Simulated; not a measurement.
# Angle-resolved view of the (001) face of hcp Sc (6-atom slab), part 2 of 2

How far below the vacuum do the levels of the (001) face of hcp Sc (6-atom slab) lie, and where along the normal do they sit?

DFT, PBEsol, plane-wave PAW, scalar-relativistic; PAW set soft_1.

So far. Step 2 (The crystal that the slab is cut from): At -2.9 GPa the cell is away from the equilibrium volume of this level: left free, it would shrink.

## Step 4: Bands by layer

The main run: bands along the zone's path, each state's share in the top and middle regions, the DOS and the planar potential.

input.yaml reads:

```yaml
crystal:
  lattice:
    - [3.309, 0.0, 0.0]
    - [-1.6545, 2.8656780611, 0.0]
    - [0.0, 0.0, 29.18325]
  atoms:
    - { symbol: Sc, position: [0.3333333333, 0.6666666667, 0.715024997] }
    - { symbol: Sc, position: [0.6666666667, 0.3333333333, 0.6315421102] }
    - { symbol: Sc, position: [0.3333333333, 0.6666666667, 0.54517403] }
    - { symbol: Sc, position: [0.6666666667, 0.3333333333, 0.45482597] }
    - { symbol: Sc, position: [0.3333333333, 0.6666666667, 0.3684578898] }
    - { symbol: Sc, position: [0.6666666667, 0.3333333333, 0.284975003] }
kpoints:
  mp_grid: { grid: [12, 12, 1] }
scf:
  occupations: { method: fermi_dirac, width: 0.05 }
  n_extra_bands: 10
hamiltonian:
  xc: pbesol
  pseudopotentials: { kind: paw, paw: { folder: soft_1 }, xc_functional: pbe }
output:
  forces: true
  write_potential: true
  volumetric_format: []
  dos:
    projected: true
    de: 0.05
    e_range: [-30, 12]
    method: { smearing: { sigma: 0.15, scheme: gaussian } }
  eigenstates:
    kpoints:
      - [0.33333333, 0.33333333, 0.0]
      - [0.31666667, 0.31666667, 0.0]
      - [0.3, 0.3, 0.0]
      - [0.28333333, 0.28333333, 0.0]
      - [0.26666667, 0.26666667, 0.0]
      - [0.25, 0.25, 0.0]
      # [... 40 more points ...]
      - [0.36666667, 0.26666667, 0.0]
      - [0.35, 0.3, 0.0]
    e_range: [-8.0, 4.0]
    unfold:
      supercell_matrix: [[1, 0, 0], [0, 1, 0], [0, 0, 1]]
      layers:
        axis: 3
        edges: [0.14791, 0.326717, 0.458258, 0.541742, 0.673283, 0.852089]
```

Run with:

```bash
$ dft run input.yaml --threads 4 --pin off --max-ram 14336MiB --backend cpu --events-out ev --progress --plain --runs-dir out
```

Numbers of over 12 decimals in the logs are rounded to 6 here.

Output:

```text
[...]
Crystal: 6 atoms, lattice volume = 276.731 Å³
Basis set: ecut = 420 eV, 5521 PW (Γ), exchange–correlation on 48×48×400 points (8 copies of the dense FFT grid, shifted against one another)
Bands: 43, of which v1, the nominal top of the filled ones, is band 33 counted from 1 (32 counted from 0)
Symmetry: 12 space group operations
[...]
k-points: 19 of 144
[...]
SCF iter   1: F=—  HF=-12669.932339 eV  |F-HF|=—  |Δ(HF+E_count)|=         —  Δρ=3.03e-2  dr2=5.16e1  ethr=3.10e-3  ⟨swp⟩=9.4  Hψ=4024  notcnv=0
[...]
SCF iter  14: F=-12666.632365 eV  HF=-12666.632365 eV  |F-HF|=1.40e-8  |Δ(HF+E_count)|=  4.58e-10  Δρ=9.71e-7  dr2=1.91e-8  ethr=1.52e-10  ⟨swp⟩=16.9  Hψ=6013  notcnv=0
SCF 1 converged in 14 iterations: F = -12666.632365 eV  dr2 = 1.91e-8
[...]
SCF converged after 14 iterations
Free energy (F): -12666.632365 eV
[...]
Internal energy: -12666.502382 eV  (E = F + TS)
E sigma→0 (E₀):  -12666.567374 eV
Entropy (-TS):   -0.129983 eV (-21.664 meV/atom)
Fermi energy:    3.296225 eV
[...]
--- Forces (eV/Å), atoms counted from 1 ---
  atom   1  Sc     0.00000000    -0.00000000     0.01947177
  atom   2  Sc    -0.00000000     0.00000000     0.01478630
  atom   3  Sc     0.00000000    -0.00000000    -0.22713707
  atom   4  Sc     0.00000000     0.00000000     0.22713707
  atom   5  Sc     0.00000000    -0.00000000    -0.01478630
  atom   6  Sc     0.00000000     0.00000000    -0.01947177
  max |Σ_I F_I| component: 1.85e-17 eV/Å
--- Band table (eV; the first three rows and the last of 19) ---
  k-point 0: bands = [... 29 lower, 1.4763, 3.3455, 3.3519, 3.9415, 4.2190, 4.5084, 4.6253, 4.6253, ... 6 higher]
  k-point 1: bands = [... 29 lower, 1.6039, 3.3701, 3.3784, 3.8151, 4.0733, 4.3852, 4.5272, 4.5576, ... 6 higher]
  k-point 2: bands = [... 29 lower, 1.9494, 3.3747, 3.3912, 3.5287, 3.7922, 4.1244, 4.1903, 4.2016, ... 6 higher]
  k-point 18: bands = [... 29 lower, 2.8423, 2.8432, 2.8432, 2.8828, 3.2792, 3.2792, 3.6551, 3.6551, ... 6 higher]
```

Elapsed: 31 s, on 4 threads of AMD EPYC (Zen 3), shared host; peak memory 0.81 GiB.

This step gave:

```yaml
zero_of_energy: Fermi level
share_of_occupied_states_in_no_projected_shell: 0.0138 of the occupied states in the window
dos_at_the_fermi_level: 15.12 states/eV/cell
work_function_upper_face: 3.521 eV
work_function_lower_face: 3.521 eV
```

A(k,E), total over k along the path and E. Zero: Fermi level.

Values in eV⁻¹, 12 rows by 16 columns, each cell a mean:
```
7.1 5.3 3.6 4.4 5.1 3.9 3.2 3.5 4.6 5.0 3.9 3.3 3.2 3.9 5.9 7.2
7.4 7.4 7.3 5.1 3.1 2.3 2.1 2.2 2.6 3.8 5.2 5.2 4.9 5.1 5.7 7.2
6.2 4.8 3.0 2.2 1.2 0.6 0.5 0.5 0.8 1.7 2.7 3.5 3.9 4.6 6.4 6.3
0.8 2.3 2.2 1.6 1.6 1.4 1.2 1.3 1.6 1.6 1.9 3.3 4.6 3.8 1.8 0.8
0.3 0.5 2.0 1.6 1.3 1.3 1.4 1.4 1.3 1.5 2.0 1.9 0.7 0.5 0.4 0.3
0.1 0.2 0.7 1.9 1.4 1.3 1.3 1.3 1.3 1.7 1.6 0.4 0.2 0.2 0.2 0.1
0.1 0.1 0.2 0.9 1.8 1.5 1.3 1.4 1.6 1.6 0.4 0.1 0.1 0.1 0.1 0.1
0.1 0.1 0.1 0.2 1.0 1.8 1.7 1.7 1.5 0.4 0.1 0.1 0.1 0.1 0.1 0.1
0.0 0.0 0.1 0.1 0.2 0.6 1.1 0.9 0.3 0.1 0.1 0.1 0.1 0.1 0.0 0.0
0.0 0.0 0.0 0.1 0.1 0.1 0.2 0.1 0.1 0.1 0.0 0.0 0.0 0.0 0.0 0.0
0.0 0.0 0.0 0.0 0.0 0.1 0.1 0.1 0.1 0.0 0.0 0.0 0.0 0.0 0.0 0.0
0.0 0.0 0.0 0.0 0.0 0.0 0.0 0.0 0.0 0.0 0.0 0.0 0.0 0.0 0.0 0.0
```
Columns: k along the path (Å⁻¹) from 0 to 3.00; rows upwards: E (eV) from -7.7 to 0.876.

A(k,E), top over k along the path and E. Zero: Fermi level.

Values in eV⁻¹, 12 rows by 16 columns, each cell a mean:
```
1.93 1.13 0.70 0.93 1.13 0.83 0.65 0.72 1.02 1.07 0.90 0.96 1.02 1.13 1.49 1.95
1.10 1.50 1.56 1.08 0.80 0.78 0.83 0.81 0.77 0.87 1.02 0.86 0.71 0.77 0.92 1.05
0.91 0.72 0.52 0.40 0.20 0.13 0.12 0.12 0.15 0.28 0.49 0.63 0.67 0.81 1.01 0.93
0.13 0.32 0.41 0.32 0.27 0.18 0.14 0.15 0.24 0.30 0.39 0.60 0.74 0.57 0.25 0.13
0.05 0.07 0.29 0.35 0.28 0.24 0.24 0.24 0.25 0.32 0.39 0.25 0.10 0.08 0.06 0.05
0.03 0.03 0.08 0.31 0.33 0.30 0.28 0.29 0.31 0.35 0.21 0.05 0.04 0.03 0.03 0.03
0.02 0.02 0.03 0.11 0.31 0.35 0.32 0.33 0.35 0.22 0.05 0.02 0.02 0.02 0.02 0.02
0.01 0.01 0.01 0.03 0.11 0.28 0.31 0.30 0.20 0.05 0.02 0.01 0.01 0.01 0.01 0.01
0.01 0.01 0.01 0.01 0.03 0.07 0.12 0.09 0.04 0.02 0.01 0.01 0.01 0.01 0.01 0.01
0.01 0.01 0.01 0.01 0.01 0.02 0.02 0.02 0.02 0.01 0.01 0.01 0.01 0.01 0.01 0.01
0.01 0.01 0.01 0.01 0.01 0.01 0.01 0.01 0.01 0.01 0.01 0.01 0.01 0.01 0.01 0.01
0.00 0.00 0.00 0.01 0.01 0.01 0.01 0.01 0.01 0.01 0.00 0.00 0.00 0.00 0.00 0.00
```
Columns: k along the path (Å⁻¹) from 0 to 3.00; rows upwards: E (eV) from -7.7 to 0.876.

A(k,E), middle over k along the path and E. Zero: Fermi level.

Ten even steps from '_' (0.00 eV⁻¹) to '@' (1.89 eV⁻¹), each cell a mean:
```
========--::::----------------------::............::--======
--------::--==------::......::::----==--::::......::::------
++++========--::::..__________....::----================++++
@@%%**++==--::..__________________....::--------======++%%@@
==++==--::::....__________________....::::::::::::--==++++==
....--::............____________..........::----======--....
____..::::..__............................::--==----..______
______......______..............______..::::::....__________
________......________......________........________________
__________......__________________........__________________
__________........______________........____________________
____________..........______..........______________________
______________....__..........__....________________________
________________....__________....__________________________
__________________..............____________________________
______________________......________________________________
____________________________________________________________
____________________________________________________________
____________________________________________________________
____________________________________________________________
____________________________________________________________
____________________________________________________________
```
Columns: k along the path (Å⁻¹) from 0 to 3.00; rows upwards: E (eV) from -7.7 to 0.876.

Peaks of A(k,E) at the labelled points: for each region the eleven nearest the zero at most, each over 6 % of that point's highest, and the highest may be left out; weight and spread sum the levels within three half widths or 0.3 eV, so near peaks share levels. Peaks of the spectral function:

```tsv
point	weight on	E (eV)	A (1/eV)	weight near the peak	rms spread of levels (eV)
K	total	-0.52	11.93	11	0.231
K	total	-0.04	6.515	11	0.41
K	total	0.5	8.001	10	0.332
K	top	-0.64	1.655	1.098	0.094
K	top	0.52	2.551	2.566	0.265
K	middle	-0.46	2.248	1.93	0.208
K	middle	0.92	0.993	0.842	0.237
Γ	total	-4.98	2.048	2	0.198
Γ	total	-4.62	2.152	2	0.198
Γ	total	-4	1.975	1	0
Γ	total	-3.22	1.904	1	0
Γ	total	-2.36	1.983	2	0.274
Γ	total	-1.82	1.948	2	0.274
Γ	total	0.06	3.783	3	0.279
Γ	top	-4.6	0.406	0.274	0.172
Γ	top	-4	0.501	0.27	0
Γ	top	-3.22	0.437	0.235	0
Γ	top	-2.36	0.339	0.25	0.252
Γ	top	-1.84	0.198	0.25	0.252
Γ	top	0.06	1.551	0.948	0.108
Γ	middle	-5	0.447	0.279	0.088
Γ	middle	-4	0.403	0.231	0
Γ	middle	-3.22	0.161	0.068	0
Γ	middle	-2.36	0.292	0.346	0.271
Γ	middle	-1.82	0.364	0.346	0.271
Γ	middle	0.68	0.752	0.668	0.229
M	total	-1.36	6.359	6	0.183
M	total	-0.28	5.66	5	0.185
M	total	0.52	4.291	4	0.298
M	top	-1.32	1.283	0.981	0.133
M	top	-0.36	0.852	0.634	0.176
M	top	0.52	1.582	1.052	0.208
M	middle	-1.58	0.937	0.894	0.222
M	middle	-1.16	0.76	0.894	0.222
M	middle	-0.52	0.748	1.16	0.405
M	middle	-0.1	1.012	0.904	0.215
```

The DOS has structure finer than the step of the table below, so its rows give means over 1 eV, whole bins alone (the curve runs from -30.0 to 0.625 eV). Peaks (eV: height): total -27.7: 45.0, 0.0: 15.3; Sc 3d 0.0: 12.5; Sc 4s -3.0: 1.69, -2.4: 2.12, -1.8: 2.45, 0.0: 1.05; Sc 4p* 0.0: 1.70; Sc 3p -27.7: 44.7.

* holds the states left over by the projection beside any projected weight of its own. DOS against E, zero at the Fermi level; means over each step; values in states/eV/cell:

```tsv
E (eV)	total	Sc 3d	Sc 4s	Sc 4p*	Sc 3p
-29	0.351	0.00124	0.00150	0	0.348
-28	32.8	0.113	0.112	0	32.6
-27	2.82	0.00667	0.00451	0	2.81
-26	0	0	0	0	0
-25	0	0	0	0	0
-24	0	0	0	0	0
-23	0	0	0	0	0
-22	0	0	0	0	0
-21	0	0	0	0	0
-20	0	0	0	0	0
-19	0	0	0	0	0
-18	0	0	0	0	0
-17	0	0	0	0	0
-16	0	0	0	0	0
-15	0	0	0	0	0
-14	0	0	0	0	0
-13	0	0	0	0	0
-12	0	0	0	0	0
-11	0	0	0	0	0
-10	0	0	0	0	0
-9	0	0	0	0	0
-8	0	0	0	0	0
-7	0	0	0	0	0
-6	0	0	0	0	0
-5	0.217	1.0e-3	0.214	0.00184	0
-4	0.915	0.0288	0.870	0.0168	0
-3	1.58	0.202	1.34	0.0432	0
-2	3.36	1.37	1.88	0.114	0
-1	6.09	4.71	1.11	0.267	0
0	11.9	9.98	0.700	1.20	0
```

Simulated valence spectra by photon energy, shown to 13 eV, since a deeper line would dwarf them at some energies; the 100 % can be that line's tail at the edge; this run's widths, added to any smearing of the DOS itself: Gaussian 0.3 eV, Lorentzian 0.2 eV plus 0.03 an eV of depth. The intensity by binding energy, zero at the Fermi level; values in % of the maximum within 13 eV:

```tsv
binding energy (eV)	21.2 eV	40.8 eV	400 eV	1486.7 eV	8047.8 eV
-1.0	2.27	2.25	2.96	4.78	2.28
-0.5	6.62	6.62	7.36	9.22	4.27
0.0	66.3	66.8	66.9	64.4	25.1
0.5	83.6	81.9	84.0	82.0	34.4
1.0	58.0	56.5	62.7	89.7	64.8
1.5	37.0	35.7	45.5	98.1	92.0
2.0	17.2	16.5	26.5	84.6	90.3
2.5	8.54	8.19	17.6	74.6	84.6
3.0	4.56	4.43	12.7	63.2	73.4
3.5	2.53	2.45	9.25	50.2	58.5
4.0	1.53	1.47	7.03	40.0	46.4
4.5	0.904	0.861	4.82	27.1	30.6
5.0	0.504	0.477	2.69	13.1	13.2
5.5	0.307	0.296	1.64	6.08	4.25
6.0	0.231	0.224	1.44	4.81	2.55
6.5	0.185	0.180	1.38	4.44	1.96
7.0	0.153	0.149	1.37	4.32	1.67
7.5	0.129	0.126	1.38	4.32	1.51
8.0	0.110	0.107	1.41	4.40	1.42
8.5	0.0955	0.0931	1.45	4.52	1.37
9.0	0.0836	0.0816	1.50	4.67	1.35
9.5	0.0738	0.0720	1.56	4.86	1.35
10.0	0.0657	0.0641	1.63	5.08	1.37
10.5	0.0589	0.0575	1.71	5.33	1.40
11.0	0.0531	0.0518	1.80	5.61	1.44
11.5	-	0.0469	1.90	5.93	1.50
12.0	-	0.0427	2.01	6.28	1.56
12.5	-	0.0391	2.14	6.67	1.64
```

Maxima picked by a test of local sharpness, so broad peaks and shoulders can be missing; peaks within 0.45 eV of a curve's cut are left out. Valence peaks, by row:

```tsv
photon energy (eV)	binding energy (eV)	height (% of the maximum within 13 eV)	main shell	its share (%)
21.2	0.25	100	Sc 3d	99.45
40.8	0.25	100	Sc 3d	99.55
400	27.9	1433	Sc 3p	99.93
400	0.25	100	Sc 3d	94
1487	27.9	4507	Sc 3p	99.93
1487	1.65	100	Sc 4s	77.89
1487	0.25	93.52	Sc 3d	65.56
8048	27.9	1034	Sc 3p	99.69
8048	2.3	90.48	Sc 4s	98.94
8048	1.7	100	Sc 4s	98.49
8048	0.25	35.09	Sc 4s	87.94
```

The planar mean, electrostatic potential oscillates, so the rows of the table below give means over windows of 2.55 Å about each position, cut where the curve ends. Its maxima inside the range that stand out by 2 % of the span (Å: eV): 9.5: 0.165, 12.0: 0.393, 14.6: 0.868, 17.2: 0.393, 19.7: 0.165. Its minima: 8.3: -12.3, 10.8: -11.7, 13.3: -12.1, 15.9: -12.1, 18.4: -11.7, 20.9: -12.3.

From the Fermi level. The planar mean, electrostatic potential by z; means over each step:

z (Å), planar mean, electrostatic potential (eV) and a bar from the least value:
```
     1.27        3.5 ##############################
     3.82        3.5 ##############################
     6.38        1.7 ########################
     8.92       -5.7 
    11.47       -5.3 #
    14.03       -5.0 ##
    16.57       -5.4 #
    19.12       -5.5 #
    21.67       -4.2 #####
    24.22        3.4 ##############################
    26.77        3.5 ##############################
```

Shapes are the site's partial DOS without matrix elements, which overweights lines from ligand s bands. Table of intensity, Sc L-alpha by emission energy less the core level's binding energy, zero at the Fermi level; read off at these points:

```tsv
emission energy less the core level's binding energy (eV)	intensity, Sc L-alpha (% of the unpolarised maximum)
-29.0	0.250
-28.0	0.807
-27.0	0.316
-26.0	0.0855
-25.0	0.0424
-24.0	0.0285
-23.0	0.0227
-22.0	0.0202
-21.0	0.0193
-20.0	0.0194
-19.0	0.0202
-18.0	0.0215
-17.0	0.0234
-16.0	0.0259
-15.0	0.0292
-14.0	0.0333
-13.0	0.0386
-12.0	0.0456
-11.0	0.0548
-10.0	0.0674
-9.0	0.0851
-8.0	0.111
-7.0	0.152
-6.0	0.224
-5.0	0.381
-4.0	1.06
-3.0	4.09
-2.0	19.1
-1.0	63.7
-0.3	99.3
0.0	69.7
1.0	2.52
```

Sums over each group's atoms; left-over states aren't shared out by site. Site centres, by row:

```tsv
group	element	shell	occupied states	centre of occupied part (eV)	centre up to the window's top (eV)
layer 1	Sc	4s	1.038	-2.595	-2.272
layer 1	Sc	3p	5.966	-28.21	-28.21
layer 1	Sc	3d	1.86	-0.9595	-0.3837
layer 2	Sc	4s	0.9327	-3.044	-2.889
layer 2	Sc	3p	5.954	-27.63	-27.63
layer 2	Sc	3d	1.951	-1.116	-0.7785
layer 3	Sc	4s	0.9523	-2.991	-2.872
layer 3	Sc	3p	5.959	-27.86	-27.86
layer 3	Sc	3d	1.936	-1.091	-0.6836
other layers	Sc	4s	2.923	-2.867	-2.654
other layers	Sc	3p	17.88	-27.9	-27.9
other layers	Sc	3d	5.747	-1.057	-0.5943
```

Window up to 0.6 eV. Shell moments, by row:

```tsv
element	shell	occupied states an atom	centre of occupied part (eV)	rms width of occupied part (eV)	centre up to the window's top (eV)	rms width up to the window's top (eV)
Sc	4s	0.9745	-2.867	3.781	-2.654	3.734
Sc	3p	5.96	-27.9	0.2878	-27.9	0.2878
Sc	4p*	0.1514	-0.8331	0.9072	-0.2672	0.8669
Sc	3d	1.916	-1.057	2.847	-0.5943	2.396
```

The spectra weight each projected shell by its atomic cross section (Dirac–Hartree–Slater) and angular factor, for linear light with the analyser at 30° from the polarisation. Broadening, on top of any smearing of the DOS itself: a Gaussian of 0.3 eV and a Lorentzian of 0.2 eV plus 0.03 times the binding energy (full widths), Fermi edge at 77 K. Each atom is damped by exp[−depth/(λ cos θ)], θ = 30° from the normal, λ from the universal curve. Curves are cut 10 eV under the photon energy, above any shell that the free atom's threshold puts out of reach, or at the lower edge of the window: 11.2 eV at 21.2 eV, 26.7 eV at 40.8 eV, 30 eV at 400 eV, 30 eV at 1486.7 eV and 30 eV at 8047.8 eV. A star in tables and legends marks shells that hold the states left over by the projection (1.4 % of the filled ones), a stand-in for orbitals that the files don't project on. Dipole terms alone, which is rough above 3 keV; no background, satellites or final-state effects.

Share of each shell in the spectrum's area (%), by photon energy:

```tsv
shell	21.2 eV	40.8 eV	400 eV	1486.7 eV	8047.8 eV
Sc 4s	2.6	2.6	1.2	2.8	13.8
Sc 3p	0.0	0.0	94.0	96.1	85.9
Sc 3d	97.2	97.4	4.7	1.0	0.2
```

Cross sections used, in Mb an electron:

```tsv
shell	21.2 eV	40.8 eV	400 eV	1486.7 eV	8047.8 eV
Sc 4s	0.085	0.060	0.0024	2.0e-4	4.0e-6
Sc 3p	-	-	0.036	0.0015	7.2e-6
Sc 3d	3.1	1.8	0.0061	5.7e-5	4.6e-8
```

Regions along c: top from 19.6 to 24.9 Å, middle from 13.4 to 15.8 Å. The middle region lies between layers and holds no atom.

States with weight above 0.08 nearest the zero at K of the zone, within the window kept, -5.0 to 0.9 eV (levels that the program groups as degenerate share a row):

```tsv
E (eV)	weight, total	weight, top	weight, middle
-0.67	1.00	0.24	0.05
-0.65	1.00	0.28	0.00
-0.54	1.00	0.03	0.16
-0.45	1.00	0.01	0.11
-0.45	2.00	0.22	0.34
-0.41	1.00	0.01	0.60
-0.02	2.00	0.29	0.33
0.36	2.00	0.46	0.19
0.52	1.00	0.48	0.00
0.52	1.00	0.48	0.00
```

States with weight above 0.08 nearest the zero at Γ of the zone, within the window kept, -5.0 to 0.9 eV (levels that the program groups as degenerate share a row):

```tsv
E (eV)	weight, total	weight, top	weight, middle
-5.00	1.00	0.07	0.27
-4.61	1.00	0.20	0.01
-4.00	1.00	0.27	0.23
-3.21	1.00	0.23	0.07
-2.37	1.00	0.17	0.15
-1.82	1.00	0.08	0.20
0.05	1.00	0.45	0.00
0.06	1.00	0.46	0.00
0.65	1.00	0.03	0.33
0.92	1.00	0.13	0.18
```

States with weight above 0.08 nearest the zero at M of the zone, within the window kept, -5.0 to 0.9 eV (levels that the program groups as degenerate share a row):

```tsv
E (eV)	weight, total	weight, top	weight, middle
-1.33	1.00	0.32	0.04
-1.24	1.00	0.27	0.06
-1.11	1.00	0.06	0.26
-0.56	1.00	0.18	0.27
-0.36	1.00	0.27	0.02
-0.28	1.00	0.03	0.12
-0.07	1.00	0.11	0.34
-0.07	1.00	0.04	0.14
0.52	1.00	0.45	0.01
0.53	1.00	0.45	0.01
```

The largest force component on a free atom is 0.019 eV/Å, so the atoms are at rest for these settings too. At the Fermi level the DOS is 15.12 states/eV a cell, and on the broadened curves Sc 3d holds 82 % of the total there.

## Step 5: What came out

| Quantity | Value |
| --- | --- |
| work function | 3.52 eV |
| Sc 3d centre of the filled part above −10 eV, from the plotted curve, layer 1 | -0.74 eV |
| Sc 3d centre of the filled part above −10 eV, from the plotted curve, layer 3 | -0.83 eV |

The Fermi level of the (001) face of hcp Sc (6-atom slab) lies 3.52 eV below the vacuum. These regions are too coarse for a count of the upper face's surface states. At 21.2 eV the valence spectrum has its highest listed peak within 10.8 eV at 0.2 eV (Sc 3d). At 1486.7 eV the valence spectrum has its highest listed peaks within 13 eV at 0.2 eV (Sc 3d) and 1.6 eV (Sc 4s), and the deeper Sc 3p line at 27.9 eV is higher still (without the spin–orbit splitting that a measurement shows). The shell named is the one with most of the intensity, cross sections included, not always the one with most states there. In the main run, from 1486.7 eV towards hard X-rays the Sc 4s share grows by 11 points, as its cross section falls more slowly with photon energy than those of the shells it gains on. Small or evenly spaced maxima in the DOS and spectra can be ripples of the k-mesh or the slab's few quantum-well levels. The slab's own atoms span 12.6 Å, so bulk bands appear as a few quantum-well levels, and states of the two faces can mix.

[Logs are printed without paths, hosts, clocks, repeated set-up lines and the standing remarks that a program may print on its own settings, such as how far it seeks lower states.]

[Hosts, paths, dates, database ids (printed as entryN), source tags and the programs' standing remarks are cut or masked in the printed files.]

[Maps of the electrostatic potential energy from the program leave out the sawtooth potential of an applied field or a dipole correction, so their vacuum need not be flat; work functions include it.]
